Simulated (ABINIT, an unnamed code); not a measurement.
# Rb (Im-3m): electron-phonon coupling, part 2 of 2

Aim: phonons of metallic Rb (Im-3m) and how strongly they couple to the electrons.

ABINIT 10.8.3; DFT PBE, scalar-relativistic, plane waves, PseudoDojo norm-conserving pseudopotentials.

So far, electron-phonon coupling constant: step 9 (coupling on the Fermi surface) 0.211; step 10 (integration Gaussian, broadening 0.005 Ha) 0.205. Also logarithmic mean frequency weighted by the coupling (K): step 9 30.4; step 10 30.8. The relaxed cell has a = 5.677 Å (conventional setting).

The database entry behind the starting cell lists a temperature near 78 K, so it need not match the best structure at ambient conditions.

## Step 11: Electron-phonon sums (continued)

Couplings of single modes at the solved wavevectors; frequencies and widths converted from Hartree. Mode couplings:

| q (fractions) | mode | frequency (cm⁻¹) | lambda | linewidth (GHz) |
| --- | --- | --- | --- | --- |
| 0.25 0 0 | 1 | 6.6 | 0.2059 | 0.1 |
| 0.25 0 0 | 2 | 21 | 0.0299 | 0.14 |
| 0.25 0 0 | 3 | 33 | 0.1229 | 1.44 |
| 0.5 0 0 | 1 | 9.1 | 0.2122 | 0.19 |
| 0.5 0 0 | 2 | 29.9 | 0.0218 | 0.21 |
| 0.5 0 0 | 3 | 47.2 | 0.0799 | 1.91 |
| 0.25 0.25 0 | 1 | 18 | 0.0563 | 0.2 |
| 0.25 0.25 0 | 2 | 33 | 0.033 | 0.38 |
| 0.25 0.25 0 | 3 | 43.3 | 0.0697 | 1.4 |
| 0.25 0.25 0.25 | 1 | 35.2 | 0.0524 | 0.7 |
| 0.25 0.25 0.25 | 2 | 35.2 | 0.0524 | 0.7 |
| 0.25 0.25 0.25 | 3 | 35.2 | 0.0524 | 0.7 |
| -0.25 0.25 0.25 | 1 | 30.4 | 0.0267 | 0.26 |
| -0.25 0.25 0.25 | 2 | 30.4 | 0.0267 | 0.26 |
| -0.25 0.25 0.25 | 3 | 33.2 | 0.1127 | 1.33 |
| 0.5 0.5 0.25 | 1 | 30.5 | 0.0315 | 0.31 |
| 0.5 0.5 0.25 | 2 | 37.6 | 0.0201 | 0.31 |
| 0.5 0.5 0.25 | 3 | 45.5 | 0.0467 | 1.03 |
| 0.5 0.5 0.5 | 1 | 44.1 | 0.0187 | 0.39 |
| 0.5 0.5 0.5 | 2 | 44.1 | 0.0187 | 0.39 |
| 0.5 0.5 0.5 | 3 | 44.1 | 0.0187 | 0.39 |

ω_log is not in the output file: it is worked out here from the mode couplings with the weights of the stars. The run also writes an interpolated α²F; it is smeared by 3 meV, which distorts soft spectra, and is not used here.

λ sums to 0.20 on the q mesh, where the acoustic modes at Γ count as zero, against 0.21 by tetrahedra; the strongest single coupling, 0.21, is that of mode 1 at q = (0.5 0 0).

## Step 12: The ways of summing compared

On a dense enough mesh, tetrahedra and narrow Gaussians give the same coupling.

λ by way of summing:

| Fermi-surface sums | lambda (q mesh) | ω_log (K) |
| --- | --- | --- |
| tetrahedra | 0.2106 | 30.4 |
| Gaussian 0.005 Ha | 0.2048 | 30.8 |
| Gaussian 0.01 Ha | 0.1961 | 29.9 |

On the q mesh λ spans 0.20 to 0.21, so the totals agree within 7 %; the q mesh is not tested by this.

## Step 13: A second program

A second program on the same cell, potentials, cutoff and meshes tests the implementation of the phonon response, not its convergence. Its couplings are summed in its own way.

This step: DFT PBE, scalar-relativistic, plane waves, PseudoDojo norm-conserving pseudopotentials (unnamed code).

Contents of input.yaml:

```yaml
crystal:
  lattice:
    - [-2.8383080121, 2.8383080121, 2.8383080121]
    - [2.8383080121, -2.8383080121, 2.8383080121]
    - [2.8383080121, 2.8383080121, -2.8383080121]
  atoms:
    - { symbol: Rb, position: [0.0, 0.0, 0.0] }
kpoints:
  mp_grid: { grid: [8, 8, 8] }
hamiltonian:
  xc: pbe
  pseudopotentials: { kind: nc, accuracy: standard }
scf:
  occupations: { method: gaussian, width: 0.27211 }
output:
  eigenvalues: true
basis:
  ecutwfc: 544.228
phonons:
  method: dfpt
  qmesh: [4, 4, 4]
  temperatures: { t_max: 1000, t_step: 50 }
  qpath:
    path:
      - [[0.0, 0.0, 0.0], [0.5, -0.5, 0.5], [0.0, 0.0, 0.5], [0.0, 0.0, 0.0], [0.25, 0.25, 0.25], [0.5, -0.5, 0.5]]
      - [[0.25, 0.25, 0.25], [0.0, 0.0, 0.5]]
    npoints: 10
  electrical_resistivity: { temperatures: [77, 300], mesh: [16, 16, 16] }
```

On the command line:

```bash
dft run input.yaml --threads 4 --pin off --max-ram 8192MiB --backend cpu --events-out ev --progress --plain --runs-dir out
```

The job ended after 6.9 min (4 threads of Arm Neoverse N1, shared host; peak memory 7.5 GiB; 27 min of CPU time).

This step gave:

* sum-rule residual before enforcement: 8.03e-6 eV/Å²
* mean frequency: 30.4 cm⁻¹
* Debye temperature (second moment): 60 K
* logarithmic mean frequency: 27.8 cm⁻¹
* electron-phonon coupling constant: 0.1825
* logarithmic mean frequency weighted by the coupling: 35.6 K
* lowest mode on the q mesh (acoustic ones at the zone centre apart): 6.59 cm⁻¹
* zero-point energy per atom: 5.65 meV
* vibrational entropy at 300 K: 75.19 J/(mol atoms K)

Alpha^2 F against phonon energy; read off at these points:

phonon energy (meV), alpha^2 F and a bar:
```
     0.20      0.000 
     0.40      0.000 
     0.60      0.001 
     0.80      0.003 
     1.00      0.008 #
     1.20      0.023 ###
     1.40      0.031 ###
     1.60      0.033 ####
     1.80      0.036 ####
     2.00      0.040 ####
     2.20      0.045 #####
     2.40      0.050 ######
     2.60      0.038 ####
     2.80      0.035 ####
     3.00      0.036 ####
     3.20      0.038 ####
     3.40      0.042 #####
     3.60      0.048 #####
     3.80      0.059 ######
     4.00      0.061 #######
     4.20      0.066 #######
     4.40      0.066 #######
     4.60      0.067 #######
     4.80      0.073 ########
     5.00      0.093 ##########
     5.20      0.137 ###############
     5.40      0.240 ##########################
     5.48      0.274 ##############################
     5.60      0.167 ##################
     5.80      0.061 #######
```

## Step 14: Side by side: ABINIT PseudoDojo and the unnamed code, PseudoDojo

Worked out from the results:

| Item | Value |
| --- | --- |
| root-mean-square difference | 0.01 cm⁻¹ |
| largest difference | 0.01 cm⁻¹ |
| root-mean-square difference on the path | 0 cm⁻¹ |
| largest difference on the path | 0.1 cm⁻¹ |

The two runs side by side. Further quantities:

| quantity | ABINIT PseudoDojo | unnamed code, PseudoDojo |
| --- | --- | --- |
| λ | 0.2106 | 0.183 |
| ω_log (K) | 30.4 | 35.6 |

The interpolated bands of the two lie on top of each other.

At the solved wavevectors the largest difference (acoustic modes at Γ apart) is 0.02 % of the highest mode; λ differs by 15 %.

## Step 15: What came out

```json
{"space group after relaxation": "Im-3m", "volume per atom": "91.5 Å³", "q mesh": "4×4×4", "lowest mode on the q mesh (acoustic ones at the zone centre apart)": "6.6 cm⁻¹", "zero-point energy per atom": "5.68 meV", "heat capacity at 300 K": "24.9 J/(mol atoms K)", "vibrational entropy at 300 K": "74.9 J/(mol atoms K)", "electron-phonon coupling constant": "0.211", "logarithmic mean frequency weighted by the coupling": "30.4 K", "density of states at the Fermi level": "0.917 states/eV/cell", "imaginary modes on the q mesh": "none", "largest difference from the unnamed code, PseudoDojo": "0.01 cm⁻¹"}
```

**Reading.** The electron-phonon coupling of Rb (Im-3m) is weak, λ = 0.21 with ω_log = 30 K; the meshes were not tested. Rb (Im-3m) is dynamically stable on the 4×4×4 mesh; its spectrum reaches 47 cm⁻¹. λ is 0.21 by tetrahedra on the dense mesh and 0.18 by the unnamed code's sums without a broadening; neither is converged in the meshes. ABINIT PseudoDojo and the unnamed code, PseudoDojo agree to 0.01 cm⁻¹ (0.02 % of the highest mode compared) on all solved modes but the acoustic ones at Γ. These are harmonic frequencies at zero temperature: anharmonic shifts and linewidths and thermal expansion are left out. In a metal the frequencies hang on the k mesh and the smearing, most of all near Kohn anomalies. The unnamed code warns that the cutoff lies 14 % under the one recommended for these files; agreement at one cutoff is not convergence.

[Host names and launcher messages were left out of these logs when they were recorded.]

[Logs are printed without paths, hosts, clocks, repeated set-up lines and the standing remarks that a program may print on its own settings, such as how far it seeks lower states.]

[Hosts, paths, dates, database ids (printed as entryN), source tags and the programs' standing remarks are cut or masked in the printed files.]
